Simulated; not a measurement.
# Monolayer T-PbI2, strain -3 %: surface electronic structure, part 2 of 3

Aim: the bands that angle-resolved photoemission would see on monolayer T-PbI2, strain -3 %, and the vacuum level. Spin–orbit coupling is left out of the bands unless a step names it.

DFT, PBEsol, plane-wave PAW, scalar-relativistic; PAW set soft_1.

So far, gap on the k-mesh (eV): step 2 (relaxation) 2.56.

## 3. Layer-resolved bands, DOS and potential

The main run: bands along the zone's path, the projected DOS and the planar potential.

input.yaml

```yaml
crystal:
  lattice:
    - [4.4183499999, 0.0, 0.0]
    - [-2.2091749999, 3.8264033427, 0.0]
    - [0.0, 0.0, 18.69781]
  atoms:
    - { symbol: I, position: [0.3333333333, 0.6666666667, 0.6026234662] }
    - { symbol: Pb, position: [0.0, 0.0, 0.5] }
    - { symbol: I, position: [0.6666666667, 0.3333333333, 0.3973765338] }
kpoints:
  mp_grid: { grid: [6, 6, 1] }
scf:
  occupations: { method: fermi_dirac, width: 0.02 }
  n_extra_bands: 8
hamiltonian:
  xc: pbesol
  pseudopotentials: { kind: paw, paw: { folder: soft_1 }, xc_functional: pbe }
output:
  forces: true
  write_potential: true
  volumetric_format: []
  dos:
    projected: true
    de: 0.05
    e_range: [-30, 12]
    method: { smearing: { sigma: 0.12, scheme: gaussian } }
  eigenstates:
    kpoints:
      - [0.33333333, 0.33333333, 0.0]
      - [0.31666667, 0.31666667, 0.0]
      - [0.3, 0.3, 0.0]
      - [0.28333333, 0.28333333, 0.0]
      - [0.26666667, 0.26666667, 0.0]
      - [0.25, 0.25, 0.0]
      # [... 40 more points ...]
      - [0.36666667, 0.26666667, 0.0]
      - [0.35, 0.3, 0.0]
    e_range: [-8.0, 6.0]
    unfold:
      supercell_matrix: [[1, 0, 0], [0, 1, 0], [0, 0, 1]]
      layers:
        axis: 3
        edges: [0.183448, 0.423032, 0.467911, 0.532089, 0.576968, 0.816552]
```

Launch:

```bash
$ dft run input.yaml --threads 4 --pin off --max-ram 11264MiB --backend cpu --events-out ev --progress --plain --runs-dir out
```

Numbers of over 12 decimals in the logs are rounded to 6 here.

What it wrote:

```text
[...]
Crystal: 3 atoms, lattice volume = 316.112 Å³
Basis set: ecut = 420 eV, 6201 PW (Γ), exchange–correlation on 60×60×250 points (8 copies of the dense FFT grid, shifted against one another)
Bands: 32, of which v1, the nominal top of the filled ones, is band 24 counted from 1 (23 counted from 0)
Symmetry: 12 space group operations
[...]
k-points: 7 of 36
[...]
SCF iter   7: F=-26623.720754 eV  HF=-26623.720754 eV  |F-HF|=3.44e-8  |Δ(HF+E_count)|=   3.93e-7  Δρ=3.27e-6  dr2=3.20e-8  ethr=2.08e-10  ⟨swp⟩=20.0  Hψ=2007  notcnv=0
SCF 1 converged in 7 iterations: F = -26623.720754 eV  dr2 = 3.20e-8
[...]
NSCF: frozen V_eff on 48 k-points
SCF converged after 7 iterations
Free energy (F): -26623.720754 eV
[...]
Internal energy: -26623.720754 eV  (E = F + TS)
E sigma→0 (E₀):  -26623.720754 eV
Fermi energy:    -0.439155 eV
[...]
--- Forces (eV/Å), atoms counted from 1 ---
  atom   1  I     -0.00000000     0.00000000     0.04367360
  atom   2  Pb     0.00000000     0.00000000     0.00000000
  atom   3  I      0.00000000    -0.00000000    -0.04367360
  max |Σ_I F_I| component: 1.85e-17 eV/Å
--- Band table (eV; the first three rows and the last of 7) ---
  k-point 0: bands = [... 20 lower, -2.5561, -2.3020, -2.3020, -2.1013, 0.8243, 1.8034, 1.8034, 3.8748, ... 4 higher]
  k-point 1: bands = [... 20 lower, -2.8963, -2.8786, -2.3164, -1.7395, 1.3136, 1.8933, 2.0295, 4.2296, ... 4 higher]
  k-point 2: bands = [... 20 lower, -3.3276, -2.8738, -2.4516, -2.2028, 1.4040, 2.2631, 2.3547, 3.9221, ... 4 higher]
  k-point 6: bands = [... 20 lower, -4.2694, -2.9179, -2.9179, -2.0467, 1.9687, 1.9687, 2.8500, 5.5333, ... 4 higher]
```

Wall time 7.1 s (4 threads of Arm Neoverse V1, shared host); peak memory 0.67 GiB.

The column dr2 measures how far the density is from self-consistency, as an energy; F and HF (Harris–Foulkes) agree once it is small.

Numbers from this step:

```
free energy                                    : -26623.7208 eV
Fermi energy                                   : -0.4392 eV
zero of energy                                 : valence-band maximum
share of occupied states in no projected shell : 0.0031 of the occupied states in the window
ionisation potential, upper face               : 6.165 eV
ionisation potential, lower face               : 6.165 eV
gap on the path                                : 2.540 eV
```

A(k,E), total over k along the path and E. Zero: valence-band maximum.

Ten even steps from '0' (0.01 eV⁻¹) to '9' (4.85 eV⁻¹), each cell a mean:
```
000000000000100000001122200000
222110000000000000000000000122
222333332100000124455555544322
444445555455555542211122234444
000000012332113332222222210000
000000000012221000000000000000
000000000000000000000000000000
000000000000000000000000000000
000000000000000000000000000000
000000111110001110000000000000
222222222345554333321111112222
222223455679997543345665543222
444444444774346776544333334445
111333355311111243344444432111
444445420000000002321122234554
444321000000000000022211122344
000000000000000000000111111000
000000000000000000000000000000
000000000000000000000000000000
000000000000000000000000000000
000000000000000000000000000000
000000000000000000000000000000
```
Columns: k along the path (Å⁻¹) from 0 to 2.24; rows upwards: E (eV) from -6.4 to 5.40.

A(k,E), top over k along the path and E. Zero: valence-band maximum.

Ten even steps from '0' (0.00 eV⁻¹) to '9' (1.65 eV⁻¹), each cell a mean:
```
000000000000000000000111100000
111100000000000000000000000111
111222211000000012223333332111
222222222211112221111111122222
000000001110001111111111100000
000000000001110000000000000000
000000000000000000000000000000
000000000000000000000000000000
000000000000000000000000000000
000000111110000110000000000000
333222222234444333321111112223
222223455679997543445665543222
444444444664345665543333334444
011232244211111233333333332110
433334320000000001211111123444
333221000000000000012211112233
000000000000000000000011110000
000000000000000000000000000000
000000000000000000000000000000
000000000000000000000000000000
000000000000000000000000000000
000000000000000000000000000000
```
Columns: k along the path (Å⁻¹) from 0 to 2.24; rows upwards: E (eV) from -6.4 to 5.40.

A(k,E), middle over k along the path and E. Zero: valence-band maximum.

Ten even steps from '_' (0.00 eV⁻¹) to '@' (1.11 eV⁻¹), each cell a mean:
```
________________________________________....::::..__________
........________________________________........______......
::----------------::..........::--++**############++==--::::
########%%%%%%######%%@@@@@@@@%%**==::::::::::::--++########
______..........------::::::------------::::::::::..________
______________________......________________________________
____________________________________________________________
____________________________________________________________
____________________________________________________________
____________________________________________________________
........................::::............____________........
______________........::::::::....____....::::::....________
..................::::......::::::::::::....................
______........::::..__________..::......::::::::::::..______
::::::------::..__________________......__........::----::::
----::::..____________________________................::----
____________________________________________......__________
____________________________________________________________
____________________________________________________________
____________________________________________________________
____________________________________________________________
____________________________________________________________
```
Columns: k along the path (Å⁻¹) from 0 to 2.24; rows upwards: E (eV) from -6.4 to 5.40.

Peaks of A(k,E) at the labelled points: for each region the eleven nearest the zero at most, each over 6 % of that point's highest, and the highest may be left out; weight and spread sum the levels within three half widths or 0.3 eV, so near peaks share levels. Peaks of the spectral function, the first 40 of 54 rows:

| point | weight on | E (eV) | A (1/eV) | weight near the peak | rms spread of levels (eV) |
| --- | --- | --- | --- | --- | --- |
| K | total | -2.72 | 5.087 | 3 | 0.095 |
| K | total | -1.18 | 4.376 | 2 | 0 |
| K | total | -0.3 | 2.271 | 1 | 0 |
| K | total | 3.7 | 4.305 | 2 | 0 |
| K | total | 4.58 | 2.25 | 1 | 0 |
| K | top | -2.72 | 1.347 | 0.831 | 0.098 |
| K | top | -1.18 | 1.446 | 0.661 | 0 |
| K | top | -0.3 | 0.85 | 0.378 | 0 |
| K | top | 3.7 | 0.835 | 0.386 | 0 |
| K | top | 4.58 | 0.522 | 0.234 | 0 |
| K | middle | -2.72 | 0.879 | 0.436 | 0.055 |
| K | middle | -1.18 | 0.325 | 0.145 | 0 |
| K | middle | -0.3 | 0.218 | 0.096 | 0 |
| K | middle | 3.7 | 1.652 | 0.777 | 0 |
| K | middle | 4.58 | 0.252 | 0.096 | 0 |
| Γ | total | -1.44 | 2.513 | 1 | 0 |
| Γ | total | -0.8 | 5.746 | 5 | 0.173 |
| Γ | total | -0.56 | 6.169 | 5 | 0.173 |
| Γ | total | 2.56 | 2.259 | 1 | 0 |
| Γ | total | 3.54 | 4.336 | 2 | 0 |
| Γ | top | -1.44 | 0.75 | 0.292 | 0 |
| Γ | top | -0.8 | 1.952 | 1.656 | 0.163 |
| Γ | top | -0.58 | 2.142 | 1.656 | 0.163 |
| Γ | top | 2.56 | 0.44 | 0.196 | 0 |
| Γ | top | 3.54 | 0.501 | 0.225 | 0 |
| Γ | middle | -1.44 | 0.186 | 0.075 | 0 |
| Γ | middle | -0.8 | 0.377 | 0.366 | 0.201 |
| Γ | middle | -0.38 | 0.423 | 0.366 | 0.201 |
| Γ | middle | 2.56 | 0.296 | 0.118 | 0 |
| Γ | middle | 3.54 | 1.908 | 0.895 | 0 |
| M | total | -3.24 | 2.205 | 1 | 0 |
| M | total | -2.12 | 2.601 | 2 | 0.176 |
| M | total | -1.78 | 2.698 | 2 | 0.176 |
| M | total | -1.18 | 2.795 | 2 | 0.198 |
| M | total | -0.76 | 4.372 | 3 | 0.203 |
| M | total | 3.16 | 2.274 | 1 | 0 |
| M | total | 4.02 | 4.221 | 2 | 0.024 |
| M | total | 5.36 | 2.189 | 1 | 0 |
| M | top | -3.24 | 0.6 | 0.271 | 0 |
| M | top | -2.12 | 0.726 | 0.56 | 0.176 |

The DOS has structure finer than the step of the table below, so its rows give means over 1 eV, whole bins alone (the curve runs from -17.8 to 6.98 eV). Peaks (eV: height): total -15.9: 40.3, -11.4: 8.26, -1.1: 9.45, 3.6: 8.14; I 5p -2.9: 2.06, -2.0: 3.72, -1.1: 8.97, 3.6: 2.02; I 5s -11.3: 7.58; Pb 6s -7.3: 3.55, -0.3: 0.572; Pb 6p -2.3: 1.36, 3.1: 2.13, 3.6: 5.44, 4.1: 3.52.

DOS against E, zero at the valence-band maximum; means over each step; values in states/eV/cell:

| E (eV) | total | I 5p | I 5s | Pb 6s | Pb 6p | Pb 5d |
| --- | --- | --- | --- | --- | --- | --- |
| -17 | 0 | 0 | 0 | 0 | 0 | 0 |
| -16 | 10.00 | 0.0166 | 0.0232 | 1.7e-4 | 0.00181 | 9.96 |
| -15 | 5.2e-4 | 0 | 0 | 0 | 0 | 5.1e-4 |
| -14 | 0 | 0 | 0 | 0 | 0 | 0 |
| -13 | 4.0e-5 | 0 | 3.3e-5 | 6.6e-6 | 0 | 0 |
| -12 | 1.73 | 0.0137 | 1.48 | 0.104 | 0.120 | 0.00364 |
| -11 | 2.27 | 0.00317 | 2.11 | 0.0174 | 0.122 | 0.0209 |
| -10 | 0 | 0 | 0 | 0 | 0 | 0 |
| -9 | 0 | 0 | 0 | 0 | 0 | 0 |
| -8 | 0.0750 | 0.0112 | 0.00167 | 0.0619 | 2.4e-5 | 0 |
| -7 | 1.92 | 0.284 | 0.148 | 1.49 | 0.00231 | 4.7e-4 |
| -6 | 0 | 0 | 0 | 2.5e-5 | 0 | 0 |
| -5 | 0 | 0 | 0 | 0 | 0 | 0 |
| -4 | 0.00110 | 6.8e-4 | 1.4e-5 | 0 | 3.9e-4 | 0 |
| -3 | 1.54 | 1.01 | 0.0212 | 0.00209 | 0.491 | 8.2e-4 |
| -2 | 3.58 | 2.71 | 0.0396 | 0.0188 | 0.780 | 0.00202 |
| -1 | 5.09 | 4.81 | 0.00986 | 0.0643 | 0.166 | 0.0130 |
| 0 | 1.79 | 1.53 | 0.00112 | 0.238 | 0.0112 | 0.00110 |
| 1 | 0 | 0 | 0 | 0 | 0 | 0 |
| 2 | 0.0153 | 9.7e-4 | 0.00167 | 0 | 0.0120 | 0 |
| 3 | 1.33 | 0.272 | 0.0680 | 1.3e-4 | 0.915 | 0 |
| 4 | 4.57 | 1.18 | 0.0792 | 3.8e-4 | 2.96 | 1.2e-4 |
| 5 | 0.275 | 0.0289 | 2.8e-5 | 6.9e-5 | 0.0580 | 0 |
| 6 | 2.30 | 0.00700 | 4.4e-4 | 1.7e-4 | 0.0113 | 4.4e-5 |

Sums over each group's atoms; a table of it gives point samples, which can step over narrow peaks. DOS of the group against E, zero at the valence-band maximum; values in states/eV:

| E (eV) | layer 1: I 5p | layer 3: I 5p | layer 2: Pb 6s | layer 1: I 5s | layer 3: I 5s | layer 2: Pb 6p | layer 2: Pb 5d |
| --- | --- | --- | --- | --- | --- | --- | --- |
| -17 | 0 | 0 | 0 | 0 | 0 | 0 | 0 |
| -16 | 0.0235 | 0.0235 | 4.9e-4 | 0.0366 | 0.0366 | 0.00502 | 24.7 |
| -15 | 0 | 0 | 0 | 0 | 0 | 0 | 0 |
| -14 | 0 | 0 | 0 | 0 | 0 | 0 | 0 |
| -13 | 0 | 0 | 0 | 0 | 0 | 0 | 0 |
| -12 | 0.00944 | 0.00944 | 0.167 | 0.563 | 0.563 | 0.0591 | 4.0e-4 |
| -11 | 1.7e-4 | 1.7e-4 | 0.00242 | 0.162 | 0.162 | 0.0117 | 0.00419 |
| -10 | 0 | 0 | 0 | 0 | 0 | 0 | 0 |
| -9 | 0 | 0 | 0 | 0 | 0 | 0 | 0 |
| -8 | 0 | 0 | 0 | 0 | 0 | 0 | 0 |
| -7 | 0.165 | 0.165 | 1.65 | 0.134 | 0.134 | 0.00429 | 4.7e-4 |
| -6 | 0 | 0 | 0 | 0 | 0 | 0 | 0 |
| -5 | 0 | 0 | 0 | 0 | 0 | 0 | 0 |
| -4 | 0 | 0 | 0 | 0 | 0 | 0 | 0 |
| -3 | 0.913 | 0.913 | 0.00296 | 0.0183 | 0.0183 | 0.924 | 0.00133 |
| -2 | 1.49 | 1.49 | 0.0144 | 0.0251 | 0.0251 | 0.787 | 0.00209 |
| -1 | 2.99 | 2.99 | 0.0227 | 0.00264 | 0.00264 | 0.139 | 0.0182 |
| 0 | 0.927 | 0.927 | 0.315 | 3.7e-4 | 3.7e-4 | 0.00950 | 6.1e-4 |
| 1 | 0 | 0 | 0 | 0 | 0 | 0 | 0 |
| 2 | 0 | 0 | 0 | 0 | 0 | 0 | 0 |
| 3 | 0.168 | 0.168 | 2.5e-4 | 0.0566 | 0.0566 | 1.38 | 3.5e-5 |
| 4 | 0.665 | 0.665 | 1.8e-4 | 0.0224 | 0.0224 | 3.24 | 1.0e-4 |
| 5 | 5.9e-4 | 5.9e-4 | 0 | 0 | 0 | 0.00244 | 0 |
| 6 | 0.00459 | 0.00459 | 4.0e-5 | 4.8e-4 | 4.8e-4 | 0.0171 | 8.3e-5 |

[end of part 2 of 3]

[Logs are printed without paths, hosts, clocks, repeated set-up lines and the standing remarks that a program may print on its own settings, such as how far it seeks lower states.]

[Hosts, paths, dates, database ids (printed as entryN), source tags and the programs' standing remarks are cut or masked in the printed files.]

[Maps of the electrostatic potential energy from the program leave out the sawtooth potential of an applied field or a dipole correction, so their vacuum need not be flat; work functions include it.]
